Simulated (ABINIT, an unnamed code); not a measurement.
# Excitons of Be2C (Fm-3m): kernels and approximations, part 2 of 3

How far does the k mesh set the exciton binding of Be2C (Fm-3m)?

ABINIT 10.8.3.22 (patched build) and the unnamed code; PBE and many-body steps on it, plane waves. Known limits of the many-body steps: not at the basis limit; coarse k mesh; bindings not settled in the k mesh.

So far. Step 5 (Excitons): The lowest state lies at 4.171 eV, 0.445 eV under the direct gap. Step 6 (Triplet (no exchange term)): The lowest triplet lies at 4.151 eV; without spin-orbit coupling triplets are dark, so no spectrum is read.

The database entry behind the starting cell differs from later determinations by our own check (0.1 to 0.3 % short, probably kX units), so it need not match the best structure at ambient conditions.

### 7. Beyond Tamm-Dancoff

Level of this step: Bethe-Salpeter equation on PBE with a scissors shift, plane waves, norm-conserving pseudopotentials (ABINIT).

Contents of run.abi:

```
acell 3*1.0 Angstrom
rprim 
  -0.000000000000 2.165000000000 2.165000000000
  2.165000000000 0.000000000000 2.165000000000
  2.165000000000 2.165000000000 -0.000000000000
ntypat 2
znucl 4 6
natom 3
typat 1 1 2
xred 
  0.250000000000 0.250000000000 0.250000000000
  0.750000000000 0.750000000000 0.750000000000
  0.000000000000 0.000000000000 0.000000000000
pp_dirpath "pseudos"
pseudos "Be.upf, C.upf"
ecut 38
ngkpt 4 4 4
nshiftk 1
shiftk 0 0 0
kptopt 1
chksymbreak 0
istwfk *1
occopt 1
irdwfk 1
optdriver 99
bs_calctype 1
mbpt_sciss 0.445 eV
bs_loband 4
nband 9
bs_exchange_term 1
bs_coulomb_term 11
bs_coupling 1
bs_algorithm 1
bs_freq_mesh 0 9 0.05 eV
zcut 0.15 eV
ecuteps 4
ecutwfn 19
inclvkb 2
irdscr 1
indata_prefix "in"
outdata_prefix "out"
tmpdata_prefix "tmp"
```

Run with:

```console
abinit run.abi > log
```

Numbers of over 12 decimals in the logs are rounded to 6 here.

The program printed:

```text
.Version 10.8.3.22 of ABINIT. v10.8.2 released Aug 2026.

 Symmetries : space group Fm -3 m (#225); Bravais cF (face-center cubic)
[... echo of the input left out ...]
== DATASET  1 ==================================================================
-   mpi_nproc: 1, omp_nthreads: -1 (-1 if OMP is not activated)

--- !DatasetInfo
iteration_state: {dtset: 1, }
dimensions: {natom: 3, nkpt: 8, mband: 9, nsppol: 1, nspinor: 1, nspden: 1, mpw: 560, }
cutoff_energies: {ecut:  19.0, pawecutdg:  -1.0, }
electrons: {nelect:   1.20000000E+01, charge:   0.00000000E+00, occopt:   1.00000000E+00, tsmear:   1.00000000E-02, }

 Exciton: Calculation of dielectric properties by solving the Bethe-Salpeter equation
 in frequency domain and reciprocal space on a transitions basis set.
 Based on a program developed by L. Reining, V. Olevano, F. Sottile,
 S. Albrecht, and G. Onida. Incorporated in ABINIT by M. Giantomassi.

.Using double precision arithmetic ; gwpc =  8

[... cell and pseudopotentials left out ...]
--------------------------------------------------------------------------------

 ==== K-mesh for the wavefunctions ====
 Number of points in the irreducible wedge :     8
[... list of points left out ...]
 Together with 48 symmetry operations and time-reversal symmetry
 yields    64 points in the full Brillouin Zone.

 ==== Q-mesh for the screening function ====
 Number of points in the irreducible wedge :     8
[... list of points left out ...]
 Together with 48 symmetry operations and time-reversal symmetry
 yields    64 points in the full Brillouin Zone.

 vcoul_init : cutoff-mode = AUXILIARY_FUNCTION
 q-points for optical limit:   1
     1)      0.000010    0.000020    0.000030
 setmesh: FFT mesh size selected  =    18x   18x   18
[...]
q = (  0.000000  0.000000  0.751876) [r.l.u.]
 q = (  0.000000  0.651144  0.651144) [r.l.u.]
 q = (  0.651144  0.000000  0.651144) [r.l.u.]
 q = (  0.651144  0.651144  0.000000) [r.l.u.]
 Number of electrons calculated from density =   11.9787; Expected =   12.0000
 average of density, n =  0.087460
 r_s =    1.3976
 omega_plasma =   28.5273 [eV]

. Writing resonant excitonic Hamiltonian on file out_BSR; file size=   0.00 [Gb].
. Writing coupling excitonic Hamiltonian on file out_BSC; file size=   0.00 [Gb].
. Direct diagonalization of the full excitonic Hamiltonian, Matrix size= 1152
. Using LAPACK sequential version to solve FHv = ev with H positive definite.
 First excitonic eigenvalue:    4.17 [eV].
 Last  excitonic eigenvalue:   20.04 [eV].

 GW  direct gap       4.62  0.00 [eV]
 EXC direct gap       4.17  0.00 [eV]
 EXC binding energy   0.45  0.00 [eV]

 Excitonic eigenvalues up to the GW energy gap [eV]
577 (  4.17  0.00)
578 (  4.17  0.00)
579 (  4.17  0.00)
[...]
584 (  4.19  0.00)
585 (  4.19  0.00)

 Macroscopic dielectric function:
 omega [eV] <KS_RPA_nlf>  <GW_RPA_nlf>  <BSE>
   0.0000   8.5180   0.0000   8.0461   0.0000   8.5737   0.0000
   0.0500   8.5184   0.0028   8.0465   0.0022   8.5742   0.0031
   0.1000   8.5198   0.0056   8.0476   0.0044   8.5757   0.0061
[...]
0.4000   8.5476   0.0224   8.0699   0.0179   8.6064   0.0247
   0.4500   8.5556   0.0253   8.0762   0.0202   8.6151   0.0279

 Writing KS-RPA macroscopic dielectric function without local fields to file: out_RPA_NLF_MDF
 Writing GW-RPA macroscopic dielectric function without local fields to file: out_GW_NLF_MDF
 Writing EXC Macroscopic dielectric function to file: out_EXC_MDF

== END DATASET(S) ==============================================================
================================================================================

 -outvars: echo values of variables after computation  --------
           etotal      0.0000000000E+00
            nband           9
             nkpt           8
          spgroup         225
 [... the other variables as echoed above ...]

 Calculation completed.
```

On 1 MPI rank of Arm Neoverse V2, shared host.

This step gave:

* direct gap of the transition levels: 4.616 eV
* transitions in the window: 576
* lowest state: 4.17 eV
* binding of the lowest state below the direct gap: 0.4463 eV
* Coulomb term of one mesh cell: 0.4543 eV

The binding is 0.98 times the screened Coulomb term of one mesh cell (0.45 eV), so it is not shown settled.

The lowest state lies at 4.170 eV, 0.446 eV under the direct gap.

The ε₂ has structure finer than the step of the table below, so its rows give means over 0.25 eV, whole bins alone (the curve runs from 0 to 9 eV). Peaks (eV: height): BSE 4.200: 18.7, 5.900: 17.2, 6.650: 58.1; no electron-hole interaction 4.600: 15.8, 7.750: 71.8; Kohn-Sham, no shift 4.150: 15.7, 7.350: 72.0.

Mean over the three Cartesian directions of q; broadening 0.15 eV; transition window only. Limits: finite bands, cutoff and mesh; coarse k mesh; exciton not shown settled in the k mesh. Table of ε₂ by photon energy; means over each step:

| photon energy (eV) | BSE | no electron-hole interaction | Kohn-Sham, no shift |
| --- | --- | --- | --- |
| 0.25 | 0.0154 | 0.0111 | 0.0139 |
| 0.50 | 0.0312 | 0.0225 | 0.0282 |
| 0.75 | 0.0478 | 0.0344 | 0.0433 |
| 1.00 | 0.0658 | 0.0470 | 0.0595 |
| 1.25 | 0.0858 | 0.0607 | 0.0774 |
| 1.50 | 0.109 | 0.0759 | 0.0979 |
| 1.75 | 0.136 | 0.0931 | 0.122 |
| 2.00 | 0.169 | 0.113 | 0.151 |
| 2.25 | 0.210 | 0.137 | 0.188 |
| 2.50 | 0.266 | 0.167 | 0.236 |
| 2.75 | 0.344 | 0.205 | 0.305 |
| 3.00 | 0.465 | 0.257 | 0.411 |
| 3.25 | 0.674 | 0.331 | 0.597 |
| 3.50 | 1.11 | 0.449 | 0.992 |
| 3.75 | 2.38 | 0.664 | 2.17 |
| 4.00 | 8.43 | 1.15 | 7.91 |
| 4.25 | 14.5 | 2.76 | 11.8 |
| 4.50 | 4.52 | 10.3 | 3.52 |
| 4.75 | 2.08 | 9.67 | 1.67 |
| 5.00 | 1.73 | 2.80 | 1.37 |
| 5.25 | 2.07 | 1.54 | 1.57 |
| 5.50 | 3.47 | 1.38 | 2.49 |
| 5.75 | 9.70 | 1.69 | 6.57 |
| 6.00 | 14.0 | 2.95 | 8.49 |
| 6.25 | 11.8 | 7.98 | 6.69 |
| 6.50 | 34.1 | 7.53 | 16.2 |
| 6.75 | 47.4 | 7.48 | 33.0 |
| 7.00 | 38.9 | 20.9 | 30.2 |
| 7.25 | 33.6 | 33.1 | 58.2 |
| 7.50 | 15.1 | 32.3 | 39.1 |
| 7.75 | 6.22 | 62.6 | 12.8 |
| 8.00 | 6.39 | 29.3 | 12.9 |
| 8.25 | 7.17 | 11.6 | 8.31 |
| 8.50 | 3.18 | 13.1 | 3.75 |
| 8.75 | 2.65 | 6.65 | 4.58 |

### 8. RPA with local fields (no direct term)

Edit run.abi of step 7 so:

```diff
@@ -30,6 +30,6 @@
 bs_exchange_term 1
-bs_coulomb_term 11
-bs_coupling 1
-bs_algorithm 1
-bs_freq_mesh 0 9 0.05 eV
+bs_coulomb_term 0
+bs_coupling 0
+bs_algorithm 2
+bs_freq_mesh 0 11 0.1 eV
 zcut 0.15 eV
@@ -39,2 +39,4 @@
 irdscr 1
+bs_haydock_niter 300
+bs_haydock_tol -0.02 0
 indata_prefix "in"
```

Run with:

```console
abinit run.abi > log
```

The program printed:

```text
.Version 10.8.3.22 of ABINIT. v10.8.2 released Aug 2026.

 Symmetries : space group Fm -3 m (#225); Bravais cF (face-center cubic)
[... echo of the input left out ...]
== DATASET  1 ==================================================================
-   mpi_nproc: 1, omp_nthreads: -1 (-1 if OMP is not activated)

--- !DatasetInfo
iteration_state: {dtset: 1, }
dimensions: {natom: 3, nkpt: 8, mband: 9, nsppol: 1, nspinor: 1, nspden: 1, mpw: 560, }
cutoff_energies: {ecut:  19.0, pawecutdg:  -1.0, }
[...]
0.1000   8.5198   0.0056   8.0476   0.0044   7.7385   0.0040
   0.2000   8.5254   0.0111   8.0521   0.0089   7.7425   0.0080
[...]
0.8000   8.6385   0.0463   8.1423   0.0368   7.8232   0.0329
   0.9000   8.6714   0.0527   8.1684   0.0418   7.8465   0.0373

== END DATASET(S) ==============================================================
================================================================================

 -outvars: echo values of variables after computation  --------
           etotal      0.0000000000E+00
            nband           9
             nkpt           8
          spgroup         225
 [... the other variables as echoed above ...]

 Calculation completed.
```

Hardware: 1 MPI rank.

This step gave:

| Quantity | Value |
| --- | --- |
| direct gap of the transition levels | 4.616 eV |
| transitions in the window | 576 |

Mean over the three Cartesian directions of q; broadening 0.15 eV; transition window only. Limits: finite bands, cutoff and mesh; coarse k mesh. ε₂ against photon energy; read off at these points:

| photon energy (eV) | BSE | no electron-hole interaction | Kohn-Sham, no shift |
| --- | --- | --- | --- |
| 0.00 | 0 | 0 | 0 |
| 0.30 | 0.012 | 0.0134 | 0.0167 |
| 0.60 | 0.0243 | 0.0272 | 0.0341 |
| 0.90 | 0.0373 | 0.0418 | 0.0527 |
| 1.20 | 0.0515 | 0.0578 | 0.0736 |
| 1.50 | 0.0675 | 0.0758 | 0.0977 |
| 1.80 | 0.0859 | 0.0967 | 0.127 |
| 2.10 | 0.108 | 0.122 | 0.164 |
| 2.40 | 0.136 | 0.154 | 0.214 |
| 2.70 | 0.172 | 0.196 | 0.288 |
| 2.90 | 0.204 | 0.233 | 0.360 |
| 3.20 | 0.272 | 0.312 | 0.542 |
| 3.50 | 0.384 | 0.445 | 0.963 |
| 3.80 | 0.609 | 0.715 | 2.46 |
| 4.10 | 1.22 | 1.47 | 13.1 |
| 4.40 | 4.18 | 5.38 | 5.16 |
| 4.60 | 13.3 | 15.8 | 2.25 |
| 4.70 | 12.4 | 12.3 | 1.76 |
| 5.00 | 2.50 | 2.60 | 1.35 |
| 5.30 | 1.27 | 1.43 | 1.64 |
| 5.60 | 1.19 | 1.42 | 3.20 |
| 5.90 | 1.70 | 2.14 | 10.8 |
| 6.20 | 4.71 | 6.34 | 5.96 |
| 6.50 | 6.18 | 7.03 | 14.6 |
| 6.80 | 4.57 | 8.02 | 33.5 |
| 7.10 | 12.7 | 31.9 | 32.1 |
| 7.40 | 26.8 | 28.8 | 62.7 |
| 7.70 | 39.1 | 63.5 | 13.5 |
| 7.90 | 77.9 | 47.1 | 10.9 |
| 8.00 | 51.1 | 25.9 | 13.5 |
| 8.20 | 17.2 | 11.6 | 9.89 |
| 8.50 | 14.2 | 14.6 | 3.55 |
| 8.80 | 14.4 | 5.06 | 5.28 |
| 9.10 | 4.75 | 3.51 | 2.45 |
| 9.40 | 5.79 | 4.72 | 1.25 |
| 9.70 | 1.90 | 1.57 | 1.27 |
| 10.00 | 1.28 | 1.15 | 3.02 |
| 10.30 | 1.68 | 1.93 | 2.33 |
| 10.60 | 3.72 | 2.31 | 3.00 |
| 10.90 | 3.47 | 3.43 | 1.49 |

### 9. Dielectric constant by perturbation theory

This step: unnamed code; DFT, PBE, linear response to an electric field, plane waves, PAW.

ε∞ sets how strongly the crystal screens. Perturbation theory gives it with local fields and without a sum over empty bands.

Contents of input.yaml:

```yaml
crystal:
  lattice:
    - [0.0, 2.165, 2.165]
    - [2.165, 0.0, 2.165]
    - [2.165, 2.165, 0.0]
  atoms:
    - { symbol: Be, position: [0.25, 0.25, 0.25] }
    - { symbol: Be, position: [0.75, 0.75, 0.75] }
    - { symbol: C, position: [0.0, 0.0, 0.0] }
kpoints:
  mp_grid: { grid: [8, 8, 8] }
hamiltonian:
  xc: pbe
scf:
  occupations: { method: fixed }
dielectric: {}
```

Run with:

```console
dft run input.yaml --threads 1 --pin off --max-ram 1382MiB --backend cpu --events-out ev --progress --plain --runs-dir out
```

The program printed:

```text
Engine: dft, aarch64-unknown-linux-gnu
Pseudopotentials: kind: paw
Pseudopotential: Be, paw, valence charge 2, recommended cutoff 420 eV (normal), Be.paw
Pseudopotential: C, paw, valence charge 4, recommended cutoff 420 eV (normal), C.paw
Functional definition: PBE
  parameter kappa = 0.804
  parameter beta = 0.066725
  exchange = pbe_x(kappa = kappa, mu = beta*pi^2/3)
  correlation = pbe_c(beta = beta)
[...]
site 1:
         1.54079    0.00000    0.00000
         0.00000    1.54079    0.00000
        -0.00000   -0.00000    1.54079
    site 2:
        -3.08159    0.00000   -0.00000
        -0.00000   -3.08159    0.00000
         0.00000   -0.00000   -3.08159
  Z* charge neutrality: 1.114e-3 e pre-enforcement
  solved inside a basis spanned on kpoints, on 8×8×8 k-points, its susceptibility summed on 12×12×12: ε∞ is read to err by 2.2e-2, Z* by 1.2e-2 e (field_mesh: kpoints solves on kpoints); Z* is corrected for what the basis lacks
[key lines of the parts left out:]
SCF converged after 7 iterations
Free energy (F): -437.171847 eV
Fermi energy:    9.579110 eV
```

It took 9.3 s on 1 thread; peak memory 0.32 GiB.

The field response gives a mean ε∞ of 6.98, which the model screening below takes as its input.

### 10. Model screening

This step: ABINIT 10.8.3.22 (patched build); Bethe-Salpeter equation on PBE with a scissors shift, plane waves, norm-conserving pseudopotentials.

Edit run.abi of step 8 so:

```diff
@@ -30,3 +30,3 @@
 bs_exchange_term 1
-bs_coulomb_term 0
+bs_coulomb_term 21
 bs_coupling 0
@@ -38,3 +38,4 @@
 inclvkb 2
-irdscr 1
+mdf_epsinf 6.98
+irdden 1
 bs_haydock_niter 300
```

Run with:

```console
abinit run.abi > log
```

The program printed:

```text
.Version 10.8.3.22 of ABINIT. v10.8.2 released Aug 2026.

 Symmetries : space group Fm -3 m (#225); Bravais cF (face-center cubic)
[... echo of the input left out ...]
== DATASET  1 ==================================================================
-   mpi_nproc: 1, omp_nthreads: -1 (-1 if OMP is not activated)

--- !DatasetInfo
iteration_state: {dtset: 1, }
dimensions: {natom: 3, nkpt: 8, mband: 9, nsppol: 1, nspinor: 1, nspden: 1, mpw: 560, }
cutoff_energies: {ecut:  19.0, pawecutdg:  -1.0, }
[...]
0.1000   8.5198   0.0056   8.0476   0.0044   8.8948   0.0064
   0.2000   8.5254   0.0111   8.0521   0.0089   8.9012   0.0128
[...]
0.8000   8.6385   0.0463   8.1423   0.0368   9.0316   0.0535
   0.9000   8.6714   0.0527   8.1684   0.0418   9.0696   0.0609

== END DATASET(S) ==============================================================
================================================================================

 -outvars: echo values of variables after computation  --------
           etotal      0.0000000000E+00
            nband           9
             nkpt           8
          spgroup         225
 [... the other variables as echoed above ...]

 Calculation completed.
```

Hardware: 1 MPI rank.

Numbers from this step:

```yaml
direct_gap_of_the_transition_levels: 4.616 eV
transitions_in_the_window: 576
coulomb_term_of_one_mesh_cell: 0.5369 eV
```

### 11. Empty states on the mesh, 6×6×6 mesh, 21 bands

This step: DFT, PBE, plane waves, norm-conserving pseudopotentials.

Contents of run.abi:

```
acell 3*1.0 Angstrom
rprim 
  -0.000000000000 2.165000000000 2.165000000000
  2.165000000000 0.000000000000 2.165000000000
  2.165000000000 2.165000000000 -0.000000000000
ntypat 2
znucl 4 6
natom 3
typat 1 1 2
xred 
  0.250000000000 0.250000000000 0.250000000000
  0.750000000000 0.750000000000 0.750000000000
  0.000000000000 0.000000000000 0.000000000000
pp_dirpath "pseudos"
pseudos "Be.upf, C.upf"
ecut 38
ngkpt 6 6 6
nshiftk 1
shiftk 0.11 0.21 0.31
kptopt 3
chksymbreak 0
iscf -2
irdden 1
istwfk *1
nband 21
nbdbuf 4
tolwfr 1e-09
nstep 60
prtvol 0
indata_prefix "in"
outdata_prefix "out"
tmpdata_prefix "tmp"
```

Run with:

```console
abinit run.abi > log
```

The program printed:

```text
.Version 10.8.3.22 of ABINIT. v10.8.2 released Aug 2026.

 Symmetries : space group Fm -3 m (#225); Bravais cF (face-center cubic)
[... echo of the input left out ...]
== DATASET  1 ==================================================================
-   mpi_nproc: 1, omp_nthreads: -1 (-1 if OMP is not activated)

--- !DatasetInfo
iteration_state: {dtset: 1, }
dimensions: {natom: 3, nkpt: 216, mband: 21, nsppol: 1, nspinor: 1, nspden: 1, mpw: 1550, }
cutoff_energies: {ecut:  38.0, pawecutdg:  -1.0, }
[...]
-3.36646   -3.36509   -0.25640    0.28563    0.28827    0.29320    0.44919    0.45473
   0.45505    0.54525    0.76040    0.77837    0.78278    0.91583    0.93410    1.00987
   1.22259    1.36543    1.36654    1.36984    1.92764
 prteigrs : prtvol=0 or 1, do not print more k-points.

== END DATASET(S) ==============================================================
================================================================================

 -outvars: echo values of variables after computation  --------
            nband          21
             nkpt         216
          spgroup         225
 [... the other variables as echoed above ...]

 Calculation completed.
```

The job ended (1 MPI rank).

This step gave:

- gap: 1.307 eV
- k of the valence top: 0.0183, 0.035, 0.0517
- k of the conduction bottom: 0.0183, -0.465, -0.4483
- least direct gap: 4.245 eV
- k points computed: 216
- lowest point of the top converged band, above the valence top: 22.82 eV

On this mesh the gap is 1.307 eV.

### 12. Denser, shifted k mesh (6×6×6)

This step: Bethe-Salpeter equation on PBE with a scissors shift, plane waves, norm-conserving pseudopotentials.

Edit run.abi of step 11 so:

```diff
@@ -21,10 +21,23 @@
 chksymbreak 0
-iscf -2
+istwfk *1
+occopt 1
+irdwfk 1
+optdriver 99
+bs_calctype 1
+mbpt_sciss 0.445 eV
+bs_loband 4
+nband 9
+bs_exchange_term 1
+bs_coulomb_term 21
+bs_coupling 0
+bs_algorithm 2
+bs_freq_mesh 0 11 0.1 eV
+zcut 0.15 eV
+ecuteps 3
+ecutwfn 19
+inclvkb 2
+mdf_epsinf 6.98
 irdden 1
-istwfk *1
-nband 21
-nbdbuf 4
-tolwfr 1e-09
-nstep 60
-prtvol 0
+bs_haydock_niter 300
+bs_haydock_tol -0.02 0
 indata_prefix "in"
```

Run with:

```console
abinit run.abi > log
```

The program printed:

```text
.Version 10.8.3.22 of ABINIT. v10.8.2 released Aug 2026.

 Symmetries : space group Fm -3 m (#225); Bravais cF (face-center cubic)
[... echo of the input left out ...]
== DATASET  1 ==================================================================
-   mpi_nproc: 1, omp_nthreads: -1 (-1 if OMP is not activated)

--- !DatasetInfo
iteration_state: {dtset: 1, }
dimensions: {natom: 3, nkpt: 216, mband: 9, nsppol: 1, nspinor: 1, nspden: 1, mpw: 555, }
cutoff_energies: {ecut:  19.0, pawecutdg:  -1.0, }
[...]
0.1000   6.8745   0.0034   6.5393   0.0028   7.3270   0.0042
   0.2000   6.8780   0.0069   6.5421   0.0057   7.3312   0.0084
[...]
0.8000   6.9479   0.0284   6.5996   0.0233   7.4166   0.0348
   0.9000   6.9681   0.0323   6.6162   0.0264   7.4412   0.0395

== END DATASET(S) ==============================================================
================================================================================

 -outvars: echo values of variables after computation  --------
           etotal      0.0000000000E+00
            nband           9
             nkpt         216
          spgroup         225
 [... the other variables as echoed above ...]

 Calculation completed.
```

Hardware: 1 MPI rank.

This step gave:

```
direct gap of the transition levels : 4.689 eV
transitions in the window           : 1944
Coulomb term of one mesh cell       : 0.3579 eV
```

### 13. Empty states on the mesh, 8×8×8 mesh, 21 bands

This step: DFT, PBE, plane waves, norm-conserving pseudopotentials.

Contents of run.abi:

```
acell 3*1.0 Angstrom
rprim 
  -0.000000000000 2.165000000000 2.165000000000
  2.165000000000 0.000000000000 2.165000000000
  2.165000000000 2.165000000000 -0.000000000000
ntypat 2
znucl 4 6
natom 3
typat 1 1 2
xred 
  0.250000000000 0.250000000000 0.250000000000
  0.750000000000 0.750000000000 0.750000000000
  0.000000000000 0.000000000000 0.000000000000
pp_dirpath "pseudos"
pseudos "Be.upf, C.upf"
ecut 38
ngkpt 8 8 8
nshiftk 1
shiftk 0.11 0.21 0.31
kptopt 3
chksymbreak 0
iscf -2
irdden 1
istwfk *1
nband 21
nbdbuf 4
tolwfr 1e-09
nstep 60
prtvol 0
indata_prefix "in"
outdata_prefix "out"
tmpdata_prefix "tmp"
```

Run with:

```console
abinit run.abi > log
```

The program printed:

```text
.Version 10.8.3.22 of ABINIT. v10.8.2 released Aug 2026.

 Symmetries : space group Fm -3 m (#225); Bravais cF (face-center cubic)
[... echo of the input left out ...]
== DATASET  1 ==================================================================
-   mpi_nproc: 1, omp_nthreads: -1 (-1 if OMP is not activated)

--- !DatasetInfo
iteration_state: {dtset: 1, }
dimensions: {natom: 3, nkpt: 512, mband: 21, nsppol: 1, nspinor: 1, nspden: 1, mpw: 1550, }
cutoff_energies: {ecut:  38.0, pawecutdg:  -1.0, }
[...]
-3.36647   -3.36509   -0.25690    0.28941    0.29094    0.29378    0.44860    0.45179
   0.45203    0.54415    0.76799    0.77886    0.78139    0.91322    0.92426    1.00978
   1.22326    1.36716    1.36779    1.36964    1.93607
 prteigrs : prtvol=0 or 1, do not print more k-points.

== END DATASET(S) ==============================================================
================================================================================

 -outvars: echo values of variables after computation  --------
            nband          21
             nkpt         512
          spgroup         225
 [... the other variables as echoed above ...]

 Calculation completed.
```

On 1 MPI rank.

This step gave:

| Item | Value |
| --- | --- |
| gap | 1.249 eV |
| k of the valence top | 0.0138, 0.0263, 0.0388 |
| k of the conduction bottom | 0.0138, -0.4737, -0.4612 |
| least direct gap | 4.213 eV |
| k points computed | 512 |
| lowest point of the top converged band, above the valence top | 22.76 eV |

On this mesh the gap is 1.249 eV.

[end of part 2 of 3]

[Paths, hosts, dates, memory and timing lines, banners, echoed tables and standing remarks are left out of the program output.]

[Logs are printed without paths, hosts, clocks, repeated set-up lines and the standing remarks that a program may print on its own settings, such as how far it seeks lower states.]

[Runs of the session that timed out or met a known fault of the program may be left out.]

[Hosts, paths, dates, database ids (printed as entryN), source tags and the programs' standing remarks are cut or masked in the printed files.]

[G0W0 gaps are taken among the corrected bands and points alone; a level outside them can change the order at an edge.]

[Where the unnamed code stands beside ABINIT at settings called matched, ABINIT's density can come from a denser mesh and the files from another edition; pairs whose starting gaps differed by over 0.03 eV were left out, so agreement reads better than it is.]
